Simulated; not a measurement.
# Charge state +1 of H_i (bond centre, by F) in LiNbF6 (R-3)

Wanted: the geometry of H_i (bond centre, by F) at charge +1 in LiNbF6 (R-3), and the states that it brings. We take a cell of 64 host atoms with 1 H put in.

Method: plane-wave PAW DFT, PBEsol; relaxation and single points of a defect supercell at fixed charge in a uniform background.

## (1) Starting point

The cell holds 65 atoms: 8 Li, 8 Nb, 48 F and 1 H. Cell: a = 11.121 Å, b = 11.121 Å, c = 11.121 Å, α = 60.0°, β = 60.0°, γ = 60.0°. It derives from LiNbF6 (space group R-3). Nearest the centre at fractional (0.438, 0.532, 0.591): H65 at 0.00 Å, F30 at 0.99 Å, Nb58 at 1.02 Å, F12 at 1.95 Å, F48 at 1.95 Å, F21 at 2.35 Å, F55 at 2.35 Å, F35 at 2.89 Å. The cell carries charge +1.

The host's dielectric constants go in as inputs: 2.11 for the electrons alone, 6.37 with the ions, from a response run on this crystal (DFPT, PBEsol) at that run's own cell.

The cell's shortest repeat is 11.1 Å.

## (2) Relaxing the atoms, PBEsol

Each atom starts 0.05 Å or so off its site in a random direction. Forces are taken at the zone centre alone. The cell holds 1 electron fewer than the neutral one, with a uniform background that keeps it neutral on the whole.

qp1.relax_smeared/input.yaml

```yaml
crystal:
  lattice:
    - [5.55828316, 3.20907631, 9.08242326]
    - [-5.55828316, 3.20907631, 9.08242326]
    - [0.0, -6.41815253, 9.08242329]
  atoms:
    - { symbol: Li, position: [0.25, 0.25, 0.25] }
    - { symbol: Nb, position: [0.0, 0.0, 0.0] }
    - { symbol: F, position: [0.12096965, 0.38015616, 0.3779707] }
    - { symbol: F, position: [0.38015616, 0.3779707, 0.12096965] }
    - { symbol: F, position: [0.3779707, 0.12096965, 0.38015616] }
    - { symbol: F, position: [0.37903035, 0.11984384, 0.1220293] }
    - { symbol: F, position: [0.11984384, 0.1220293, 0.37903035] }
    - { symbol: F, position: [0.1220293, 0.37903035, 0.11984384] }
    - { symbol: Li, position: [0.25, 0.25, 0.75] }
    - { symbol: Nb, position: [0.0, 0.0, 0.5] }
    - { symbol: F, position: [0.12096965, 0.38015616, 0.8779707] }
    - { symbol: F, position: [0.38015616, 0.3779707, 0.62096965] }
    - { symbol: F, position: [0.3779707, 0.12096965, 0.88015616] }
    - { symbol: F, position: [0.37903035, 0.11984384, 0.6220293] }
    - { symbol: F, position: [0.11984384, 0.1220293, 0.87903035] }
    - { symbol: F, position: [0.1220293, 0.37903035, 0.61984384] }
    - { symbol: Li, position: [0.25, 0.75, 0.25] }
    - { symbol: Nb, position: [0.0, 0.5, 0.0] }
    - { symbol: F, position: [0.12096965, 0.88015616, 0.3779707] }
    - { symbol: F, position: [0.38015616, 0.8779707, 0.12096965] }
    - { symbol: F, position: [0.3779707, 0.62096965, 0.38015616] }
    - { symbol: F, position: [0.37903035, 0.61984384, 0.1220293] }
    - { symbol: F, position: [0.11984384, 0.6220293, 0.37903035] }
    - { symbol: F, position: [0.1220293, 0.87903035, 0.11984384] }
    - { symbol: Li, position: [0.25, 0.75, 0.75] }
    - { symbol: Nb, position: [0.0, 0.5, 0.5] }
    - { symbol: F, position: [0.12096965, 0.88015616, 0.8779707] }
    - { symbol: F, position: [0.38015616, 0.8779707, 0.62096965] }
    - { symbol: F, position: [0.3779707, 0.62096965, 0.88015616] }
    - { symbol: F, position: [0.37903035, 0.61984384, 0.6220293] }
    - { symbol: F, position: [0.11984384, 0.6220293, 0.87903035] }
    - { symbol: F, position: [0.1220293, 0.87903035, 0.61984384] }
    - { symbol: Li, position: [0.75, 0.25, 0.25] }
    - { symbol: Nb, position: [0.5, 0.0, 0.0] }
    - { symbol: F, position: [0.62096965, 0.38015616, 0.3779707] }
    - { symbol: F, position: [0.88015616, 0.3779707, 0.12096965] }
    - { symbol: F, position: [0.8779707, 0.12096965, 0.38015616] }
    - { symbol: F, position: [0.87903035, 0.11984384, 0.1220293] }
    - { symbol: F, position: [0.61984384, 0.1220293, 0.37903035] }
    - { symbol: F, position: [0.6220293, 0.37903035, 0.11984384] }
    - { symbol: Li, position: [0.75, 0.25, 0.75] }
    - { symbol: Nb, position: [0.5, 0.0, 0.5] }
    - { symbol: F, position: [0.62096965, 0.38015616, 0.8779707] }
    - { symbol: F, position: [0.88015616, 0.3779707, 0.62096965] }
    - { symbol: F, position: [0.8779707, 0.12096965, 0.88015616] }
    - { symbol: F, position: [0.87903035, 0.11984384, 0.6220293] }
    - { symbol: F, position: [0.61984384, 0.1220293, 0.87903035] }
    - { symbol: F, position: [0.6220293, 0.37903035, 0.61984384] }
    - { symbol: Li, position: [0.75, 0.75, 0.25] }
    - { symbol: Nb, position: [0.5, 0.5, 0.0] }
    - { symbol: F, position: [0.62096965, 0.88015616, 0.3779707] }
    - { symbol: F, position: [0.88015616, 0.8779707, 0.12096965] }
    - { symbol: F, position: [0.8779707, 0.62096965, 0.38015616] }
    - { symbol: F, position: [0.87903035, 0.61984384, 0.1220293] }
    - { symbol: F, position: [0.61984384, 0.6220293, 0.37903035] }
    - { symbol: F, position: [0.6220293, 0.87903035, 0.11984384] }
    - { symbol: Li, position: [0.75, 0.75, 0.75] }
    - { symbol: Nb, position: [0.5, 0.5, 0.5] }
    - { symbol: F, position: [0.62096965, 0.88015616, 0.8779707] }
    - { symbol: F, position: [0.88015616, 0.8779707, 0.62096965] }
    - { symbol: F, position: [0.8779707, 0.62096965, 0.88015616] }
    - { symbol: F, position: [0.87903035, 0.61984384, 0.6220293] }
    - { symbol: F, position: [0.61984384, 0.6220293, 0.87903035] }
    - { symbol: F, position: [0.6220293, 0.87903035, 0.61984384] }
    - { symbol: H, position: [0.438312, 0.532035, 0.590887] }
  host:
    repeats: [2, 2, 2]
    atoms:
      - { symbol: Li, position: [0.5, 0.5, 0.5] }
      - { symbol: Nb, position: [0.0, 0.0, 0.0] }
      # ... 6 more atoms of the perfect host
total_charge: 1
basis:
  ecutwfc: 420
  xc_grid: 2
hamiltonian:
  xc: pbesol
kpoints:
  mp_grid: { grid: [1, 1, 1] }
scf:
  occupations: { method: fermi_dirac, width: 0.01 }
  max_iter: 80
output:
  forces: true
  charged_corrections:
    epsilon: 2.11
    static_epsilon: 6.37
    defect_position: [0.438312, 0.532035, 0.590887]
relax:
  f_tol: 0.01
  max_steps: 80
  random_displacement: { amplitude: 0.05, seed: 8225 }
checkpoint:
  write: "../qp1.relax_smeared.run"
  compress: false
  write_wavefunctions: true
  write_every: 100000
```

On the command line:

```sh
dft run input.yaml --threads 4 --pin off --max-ram 7536MiB --backend cpu --events-out ev --progress --plain --runs-dir out
```

Numbers of over 12 decimals in the logs are rounded to 6 here.

The program printed:

```text
[... repeated set-up lines and file paths are left out, and long positions are rounded to six places ...]
Engine: dft, aarch64-unknown-linux-gnu
Pseudopotentials: kind: paw
Pseudopotential: Li, paw, valence charge 3, recommended cutoff 420 eV (normal), Li.paw
Pseudopotential: Nb, paw, valence charge 13, recommended cutoff 420 eV (normal), Nb.paw
Pseudopotential: F, paw, valence charge 7, recommended cutoff 420 eV (normal), F.paw
Pseudopotential: H, paw, valence charge 1, recommended cutoff 420 eV (normal), H.paw
Functional definition: PBEsol
  exchange = pbesol_x
  correlation = pbesol_c
Crystal: 65 atoms, lattice volume = 972.017 Å³
Basis set: ecut = 420 eV, 18907 PW (Γ), exchange–correlation on 150×150×150 points (8 copies of the dense FFT grid, shifted against one another)
Bands: 297, of which v1, the nominal top of the filled ones, is band 232 counted from 1 (231 counted from 0)
Symmetry: 1 space group operations
k-points: 1
Non-local potential: Li, projectors of the file, l = 0: 3, l = 1: 2, l = 2: 1
Non-local potential: Nb, projectors of the file, l = 0: 3, l = 1: 2, l = 2: 2, l = 3: 1
Non-local potential: F, projectors of the file, l = 0: 2, l = 1: 2, l = 2: 1
Non-local potential: H, projectors of the file, l = 0: 2, l = 1: 1
PAW form: soft (Blöchl's): semilocal exchange-correlation on the pseudo side does not see the compensation charge
PAW frozen core: Nb, regenerated for the run's functional, and the local potential with it (the file was generated under x = pbe(κ = 0.804, μ = 0.219515), c = pbe(β = 0.066725))
PAW frozen core: F, regenerated for the run's functional, and the local potential with it (the file was generated under x = pbe(κ = 0.804, μ = 0.219515), c = pbe(β = 0.066725))
PAW one-centre angular grid: Li, 110 points (default); XC on 64 Gauss nodes
PAW one-centre angular grid: Nb, 590 points (default); XC on 64 Gauss nodes
PAW one-centre angular grid: F, 110 points (default); XC on 64 Gauss nodes
PAW one-centre angular grid: H, 110 points (default); XC on 64 Gauss nodes
Initial density: superposition of atomic densities (neutral atoms scaled as one to the charged cell's electrons: chi_scale 0, normalization atom), corrected by the library's trained network
Initial wavefunctions: pseudopotential atomic-orbital guess
Functional: x = pbesol(κ = 0.804, μ = 0.123457), c = pbesol(β = 0.046)
SCF iter   1: F=—  HF=-76077.608745 eV  |F-HF|=—  |Δ(HF+E_count)|=         —  Δρ=1.44e-2  dr2=2.73e0  ethr=1.77e-3  ⟨swp⟩=6.0  Hψ=1174  notcnv=0  defer=12
preconditioner: auto → Resta (q_TF=auto, 2.412 Å⁻¹)  ε∞=3.4  [insulator: Δε(μ)=2.683 eV  Ē_g=14.951 eV  σ=0.010 eV  W_gap=1.00  n_scr=258 (ndim 8)  ℏωp=23.3 eV  f_vac=0.287  D(μ)=0.00/eV (n_scr^D=0)  ε∞_Penn≈3.4]
SCF iter   2: F=—  HF=-76076.926834 eV  |F-HF|=—  |Δ(HF+E_count)|=   6.82e-1  Δρ=6.58e-3  dr2=6.31e-1  ethr=5.88e-4  ⟨swp⟩=3.0  Hψ=541  notcnv=0  defer=59
SCF iter   3: F=—  HF=-76076.760428 eV  |F-HF|=—  |Δ(HF+E_count)|=   1.66e-1  Δρ=3.34e-3  dr2=2.55e-1  ethr=1.36e-4  ⟨swp⟩=3.0  Hψ=461  notcnv=0  defer=59
SCF iter   4: F=—  HF=-76076.658846 eV  |F-HF|=—  |Δ(HF+E_count)|=   1.02e-1  Δρ=2.15e-3  dr2=6.88e-2  ethr=5.49e-5  ⟨swp⟩=3.0  Hψ=566  notcnv=0  defer=59
SCF iter   5: F=—  HF=-76076.639937 eV  |F-HF|=—  |Δ(HF+E_count)|=   1.89e-2  Δρ=1.82e-3  dr2=3.16e-2  ethr=1.48e-5  ⟨swp⟩=6.0  Hψ=444  notcnv=0  defer=59
SCF iter   6: F=—  HF=-76076.632336 eV  |F-HF|=—  |Δ(HF+E_count)|=   7.60e-3  Δρ=4.67e-4  dr2=2.25e-3  ethr=6.82e-6  ⟨swp⟩=5.0  Hψ=547  notcnv=0  defer=58
SCF iter   7: F=—  HF=-76076.635021 eV  |F-HF|=—  |Δ(HF+E_count)|=   2.69e-3  Δρ=4.83e-4  dr2=1.78e-3  ethr=4.86e-7  ⟨swp⟩=3.0  Hψ=463  notcnv=0  defer=58
SCF iter   8: F=—  HF=-76076.634775 eV  |F-HF|=—  |Δ(HF+E_count)|=   2.46e-4  Δρ=8.61e-5  dr2=6.29e-5  ethr=3.84e-7  ⟨swp⟩=2.0  Hψ=495  notcnv=0  defer=58
SCF iter   9: F=—  HF=-76076.634851 eV  |F-HF|=—  |Δ(HF+E_count)|=   7.59e-5  Δρ=6.96e-5  dr2=3.73e-5  ethr=1.36e-8  ⟨swp⟩=2.0  Hψ=455  notcnv=0  defer=58
SCF iter  10: F=—  HF=-76076.634849 eV  |F-HF|=—  |Δ(HF+E_count)|=   2.30e-6  Δρ=2.72e-5  dr2=6.08e-6  ethr=8.04e-9  ⟨swp⟩=3.0  Hψ=430  notcnv=0  defer=58
SCF iter  11: F=-76076.634852 eV  HF=-76076.634851 eV  |F-HF|=3.53e-7  |Δ(HF+E_count)|=   2.97e-6  Δρ=8.58e-6  dr2=7.54e-7  ethr=5.39e-10  ⟨swp⟩=4.0  Hψ=846  notcnv=0
SCF 1 converged in 11 iterations: F = -76076.634852 eV  dr2 = 7.54e-7
  greatest PAW one-centre occupation: 1.000 electrons in one spin orbital (limit 2), on the Nb atom at site 57 (counted from 0), in its partial waves of l = 1
relax step   1: F+E_penalty+E_count = -76076.63485185 eV  Δ(F+E_penalty+E_count) = +0.000e0 eV  max|allowed force component| = 3.782e1 eV/Å  Δτ_max = 0.0000 Å  (11 SCF iters, dr2 threshold 2.50e-6 eV, accepted)
[... the SCF cycles and remarks between the steps are left out from here to the last step ...]
relax step   2: F+E_penalty+E_count = -76087.50123733 eV  Δ(F+E_penalty+E_count) = -1.087e1 eV  max|allowed force component| = 1.285e1 eV/Å  Δτ_max = 0.1983 Å  (8 SCF iters, dr2 threshold 1.00e-4 eV, accepted)
relax step   3: F+E_penalty+E_count = -76091.29422699 eV  Δ(F+E_penalty+E_count) = -3.793e0 eV  max|allowed force component| = 6.035e0 eV/Å  Δτ_max = 0.1824 Å  (6 SCF iters, dr2 threshold 1.00e-4 eV, accepted)
relax step   4: F+E_penalty+E_count = -76092.73474466 eV  Δ(F+E_penalty+E_count) = -1.441e0 eV  max|allowed force component| = 2.922e0 eV/Å  Δτ_max = 0.1948 Å  (6 SCF iters, dr2 threshold 1.00e-4 eV, accepted)
relax step   5: F+E_penalty+E_count = -76093.37865674 eV  Δ(F+E_penalty+E_count) = -6.439e-1 eV  max|allowed force component| = 1.644e0 eV/Å  Δτ_max = 0.1950 Å  (6 SCF iters, dr2 threshold 1.00e-4 eV, accepted)
relax step   6: F+E_penalty+E_count = -76093.70045997 eV  Δ(F+E_penalty+E_count) = -3.218e-1 eV  max|allowed force component| = 1.065e0 eV/Å  Δτ_max = 0.1947 Å  (6 SCF iters, dr2 threshold 1.00e-4 eV, accepted)
relax step   7: F+E_penalty+E_count = -76093.87097698 eV  Δ(F+E_penalty+E_count) = -1.705e-1 eV  max|allowed force component| = 7.787e-1 eV/Å  Δτ_max = 0.1949 Å  (6 SCF iters, dr2 threshold 1.00e-4 eV, accepted)
relax step   8: F+E_penalty+E_count = -76093.99006271 eV  Δ(F+E_penalty+E_count) = -1.191e-1 eV  max|allowed force component| = 5.268e-1 eV/Å  Δτ_max = 0.2000 Å  (6 SCF iters, dr2 threshold 1.00e-4 eV, accepted)
relax step   9: F+E_penalty+E_count = -76094.10045548 eV  Δ(F+E_penalty+E_count) = -1.104e-1 eV  max|allowed force component| = 5.319e-1 eV/Å  Δτ_max = 0.2000 Å  (5 SCF iters, dr2 threshold 1.00e-4 eV, accepted)
relax step  10: F+E_penalty+E_count = -76094.23351087 eV  Δ(F+E_penalty+E_count) = -1.331e-1 eV  max|allowed force component| = 4.590e-1 eV/Å  Δτ_max = 0.1947 Å  (6 SCF iters, dr2 threshold 1.00e-4 eV, accepted)
relax step  11: F+E_penalty+E_count = -76094.37604077 eV  Δ(F+E_penalty+E_count) = -1.425e-1 eV  max|allowed force component| = 6.746e-1 eV/Å  Δτ_max = 0.1958 Å  (6 SCF iters, dr2 threshold 1.00e-4 eV, accepted)
relax step  12: F+E_penalty+E_count = -76094.42485235 eV  Δ(F+E_penalty+E_count) = -4.881e-2 eV  max|allowed force component| = 8.053e-1 eV/Å  Δτ_max = 0.1950 Å  (7 SCF iters, dr2 threshold 1.00e-4 eV, accepted)
relax step  13: F+E_penalty+E_count = -76094.46325456 eV  Δ(F+E_penalty+E_count) = -3.840e-2 eV  max|allowed force component| = 6.755e-1 eV/Å  Δτ_max = 0.1142 Å  (6 SCF iters, dr2 threshold 1.00e-4 eV, accepted)
relax step  14: F+E_penalty+E_count = -76094.50133207 eV  Δ(F+E_penalty+E_count) = -3.808e-2 eV  max|allowed force component| = 9.060e-2 eV/Å  Δτ_max = 0.0722 Å  (5 SCF iters, dr2 threshold 1.00e-4 eV, accepted)
relax step  15: F+E_penalty+E_count = -76094.50277350 eV  Δ(F+E_penalty+E_count) = -1.441e-3 eV  max|allowed force component| = 9.801e-2 eV/Å  Δτ_max = 0.0625 Å  (7 SCF iters, dr2 threshold 5.13e-7 eV, accepted)
relax step  16: F+E_penalty+E_count = -76094.50915886 eV  Δ(F+E_penalty+E_count) = -6.385e-3 eV  max|allowed force component| = 5.480e-2 eV/Å  Δτ_max = 0.0314 Å  (7 SCF iters, dr2 threshold 6.00e-7 eV, accepted)
relax step  17: F+E_penalty+E_count = -76094.51132248 eV  Δ(F+E_penalty+E_count) = -2.164e-3 eV  max|allowed force component| = 3.869e-2 eV/Å  Δτ_max = 0.0142 Å  (6 SCF iters, dr2 threshold 9.39e-7 eV, accepted)
relax step  18: F+E_penalty+E_count = -76094.51268935 eV  Δ(F+E_penalty+E_count) = -1.367e-3 eV  max|allowed force component| = 2.858e-2 eV/Å  Δτ_max = 0.0226 Å  (7 SCF iters, dr2 threshold 4.68e-7 eV, accepted)
relax step  19: F+E_penalty+E_count = -76094.51320580 eV  Δ(F+E_penalty+E_count) = -5.165e-4 eV  max|allowed force component| = 1.780e-2 eV/Å  Δτ_max = 0.0143 Å  (7 SCF iters, dr2 threshold 4.07e-7 eV, accepted)
relax step  20: F+E_penalty+E_count = -76094.51360942 eV  Δ(F+E_penalty+E_count) = -4.036e-4 eV  max|allowed force component| = 1.330e-2 eV/Å  Δτ_max = 0.0167 Å  (7 SCF iters, dr2 threshold 1.23e-7 eV, accepted)
relax step  21: F+E_penalty+E_count = -76094.51386018 eV  Δ(F+E_penalty+E_count) = -2.508e-4 eV  max|allowed force component| = 2.949e-2 eV/Å  Δτ_max = 0.0146 Å  (7 SCF iters, accepted)
relax step  22: F+E_penalty+E_count = -76094.51409475 eV  Δ(F+E_penalty+E_count) = -2.346e-4 eV  max|allowed force component| = 2.110e-3 eV/Å  Δτ_max = 0.0106 Å  (5 SCF iters, dr2 threshold 4.85e-7 eV, accepted)
iter 1 solved again at ethr=1.08e-10 eV; its pass at ethr=3.10e-3 eV (dr2=4.99e-7 eV) is discarded
SCF iter   1: F=—  HF=-76094.514256 eV  |F-HF|=—  |Δ(HF+E_count)|=         —  Δρ=7.36e-6  dr2=5.01e-7  ethr=1.08e-10  ⟨swp⟩=2.0  Hψ=830  notcnv=0  defer=59
SCF iter   2: F=—  HF=-76094.514095 eV  |F-HF|=—  |Δ(HF+E_count)|=   1.61e-4  Δρ=3.50e-6  dr2=1.77e-7  ethr=1.08e-10  ⟨swp⟩=2.0  Hψ=468  notcnv=0  defer=59
SCF iter   3: F=-76094.514095 eV  HF=-76094.514095 eV  |F-HF|=1.08e-8  |Δ(HF+E_count)|=   1.12e-8  Δρ=1.90e-6  dr2=8.13e-8  ethr=2.16e-11  ⟨swp⟩=4.0  Hψ=779  notcnv=0
SCF 23 converged in 3 iterations: F = -76094.514095 eV  dr2 = 8.13e-8
relax step  23: F+E_penalty+E_count = -76094.51409493 eV  Δ(F+E_penalty+E_count) = -1.751e-7 eV  max|allowed force component| = 2.118e-3 eV/Å  Δτ_max = 0.0000 Å  (3 SCF iters, accepted)
NSCF: frozen V_eff on 1 k-points
the band table was solved once a step of the walk had ended and its energy, with any forces and stress, was formed, with the checks that follow a solve (1206 applications of the Hamiltonian). They found nothing against the state; [...]
SCF converged after 3 iterations
Free energy (F): -76094.514095 eV
Harris-Foulkes:  -76094.514095 eV  (|F-HF|=1.08e-8)
Internal energy: -76094.514095 eV  (E = F + TS)
E sigma→0 (E₀):  -76094.514095 eV
Fermi energy:    1.577498 eV
--- Per-component energies (eV) ---
  E_band       = -5769.657331
  E_kinetic    = 13185.404418
  E_local      = -48825.729112  (includes V_loc(G=0)·N_el)
  E_nonlocal   = 4188.607758
  E_hartree    = 18213.204200
  E_xc         = -5234.912664
  E_vxc        = -6648.421124  (∫ρ·V_xc dr)
  E_paw        = -33572.412799  (= ΣΔE_a)
  E_vpaw       = -4096.023687  (= ΣTr[D̂ρ^β])
  E_aug_tail   = 0.097398  (compensation charges beyond the density's cutoff)
  E_ewald      = -24052.320211
  E_core_change = 3.546918  (= ΣΔE_core)
  E_smearing   = -0.000000  (= −TS)
  E_closure    = -0.000000  (closes the sum)
  E_deformation_potential = 9.707138  (in the stress; not in F)
  Σ components = -76094.514095   (vs F -76094.514095, Δ=0.00e0)
--- Forces (eV/Å), atoms counted from 1 ---
  atom   1  Li    -0.00013525     0.00004469    -0.00021110
  atom   2  Nb    -0.00036644    -0.00030517     0.00029830
  [... 9 atoms left out ...]
  atom  12  F      0.00105353    -0.00005324    -0.00137494
  [... 8 atoms left out ...]
  atom  21  F     -0.00079161    -0.00018137    -0.00024410
  [... 3 atoms left out ...]
  atom  25  Li    -0.00015689    -0.00033060    -0.00020645
  [... 4 atoms left out ...]
  atom  30  F      0.00049810     0.00013375    -0.00097587
  atom  31  F      0.00104044    -0.00041800    -0.00053379
  [... 3 atoms left out ...]
  atom  35  F      0.00123880    -0.00044024    -0.00116588
  [... 12 atoms left out ...]
  atom  48  F     -0.00026330    -0.00084498     0.00068241
  [... 6 atoms left out ...]
  atom  55  F      0.00012170    -0.00000562    -0.00018666
  [... 2 atoms left out ...]
  atom  58  Nb     0.00002297     0.00169521     0.00144966
  [... 6 atoms left out ...]
  atom  65  H     -0.00168712     0.00076129     0.00211762
  max |Σ_I F_I| component: 4.67e-5 eV/Å
--- Charged-cell corrections in eV (Makov–Payne, q = +1.000 e, ε = 6.370) ---
  F (periodic)     = -76094.514095  (uncorrected; the corrections below are reported, never added to it)
  E_corr1          = +0.329557  (monopole, q²α_M/2εL)
  F Makov-Payne    = -76094.184538  (F + E_corr1; no measured alignment; for a localised charge, not one spread in a band: unchecked)
  no potential alignment in this run, which stands beside a crystal: run the host's input off dft write-host-input, and read the two finished runs by dft place-levels (neither reads a slab, a wire or a sheet, whose cell leaves a vacuum)
--- Band table (eV) ---
  k-point 0: bands = ["-55.0063", "-55.0041", "-54.5259", "-54.5258", [... 289 left out ...] "12.3158", "12.3202", "12.3770", "12.4247"]
--- Relaxed structure (23 steps of the walk, 23 accepted, 0 SCFs on fresh bases) ---
  F+E_penalty+E_count = -76094.51409493 eV   max|allowed force component| = 2.118e-3 eV/Å
  atoms:
    - { symbol: Li, position: [0.258847, 0.246265, 0.247496] }
    - { symbol: Nb, position: [-0.001119, 0.003181, 0.001937] }
    [... 9 atoms left out ...]
    - { symbol: F, position: [0.383694, 0.367307, 0.619694] }
    [... 8 atoms left out ...]
    - { symbol: F, position: [0.375351, 0.612081, 0.386507] }
    [... 3 atoms left out ...]
    - { symbol: Li, position: [0.253373, 0.786126, 0.747243] }
    [... 4 atoms left out ...]
    - { symbol: F, position: [0.354346, 0.600474, 0.645352] }
    - { symbol: F, position: [0.152136, 0.598916, 0.850076] }
    [... 3 atoms left out ...]
    - { symbol: F, position: [0.631417, 0.379012, 0.370425] }
    [... 12 atoms left out ...]
    - { symbol: F, position: [0.615483, 0.376879, 0.624087] }
    [... 6 atoms left out ...]
    - { symbol: F, position: [0.595618, 0.629447, 0.402499] }
    [... 2 atoms left out ...]
    - { symbol: Nb, position: [0.503805, 0.487377, 0.496982] }
    [... 6 atoms left out ...]
    - { symbol: H, position: [0.253360, 0.584469, 0.747617] }
```

The job ended after 2.2 min (4 threads of Arm Neoverse V2, shared host; peak memory 1.2 GiB).

The steps of the relaxation (22 of 23):

```csv
step,energy less that of the first step (eV),largest force component (eV/Å)
1,0.0000,37.8213
2,-10.8664,12.8475
3,-14.6594,6.0346
4,-16.0999,2.9223
5,-16.7438,1.6441
6,-17.0656,1.0653
7,-17.2361,0.7787
8,-17.3552,0.5268
9,-17.4656,0.5319
10,-17.5987,0.4590
11,-17.7412,0.6746
13,-17.8284,0.6755
14,-17.8665,0.0906
15,-17.8679,0.0980
16,-17.8743,0.0548
17,-17.8765,0.0387
18,-17.8778,0.0286
19,-17.8784,0.0178
20,-17.8788,0.0133
21,-17.8790,0.0295
22,-17.8792,0.0021
23,-17.8792,0.0021
```

The atoms that moved most (Å, from the sites as typed, ahead of the random displacement, the mean shift of all atoms taken out):

```csv
atom,dx,dy,dz,length
H65,-1.323,-1.432,0.221,1.962
F31,0.304,0.215,-0.179,0.413
Li25,-0.186,0.144,0.335,0.409
F30,-0.033,-0.291,-0.187,0.348
F54,0.117,0.316,0.070,0.344
F55,-0.180,-0.205,0.061,0.279
F61,0.111,0.095,-0.023,0.148
Nb58,0.088,-0.009,-0.107,0.138
```

The largest force component ends at 0.0021 eV/Å, within the tolerance of 0.01 eV/Å. The energy fell by 17.88 eV, counted from the randomly displaced start.

Neighbours of H65 at the end:

```csv
atom,distance (Å)
F30,1.143
F31,1.145
Li25,2.241
F32,2.737
F29,2.739
F12,2.798
F11,2.806
Nb58,2.988
Nb18,2.990
```

Among the atoms that came to bonding distance: F31–H65 1.14 Å (from 3.48).

[end of part 1 of 2]

[Logs are printed without paths, hosts, clocks, repeated set-up lines and the standing remarks that a program may print on its own settings, such as how far it seeks lower states.]

[Hosts, paths, dates, database ids (printed as entryN), source tags and the programs' standing remarks are cut or masked in the printed files.]

[A defect's name tells the site on which it was built; relaxed atoms can leave that site.]

[For some hosts the program warned that the k-mesh of the response run may be too coarse for force constants and the static dielectric constant; such warnings are not shown here.]
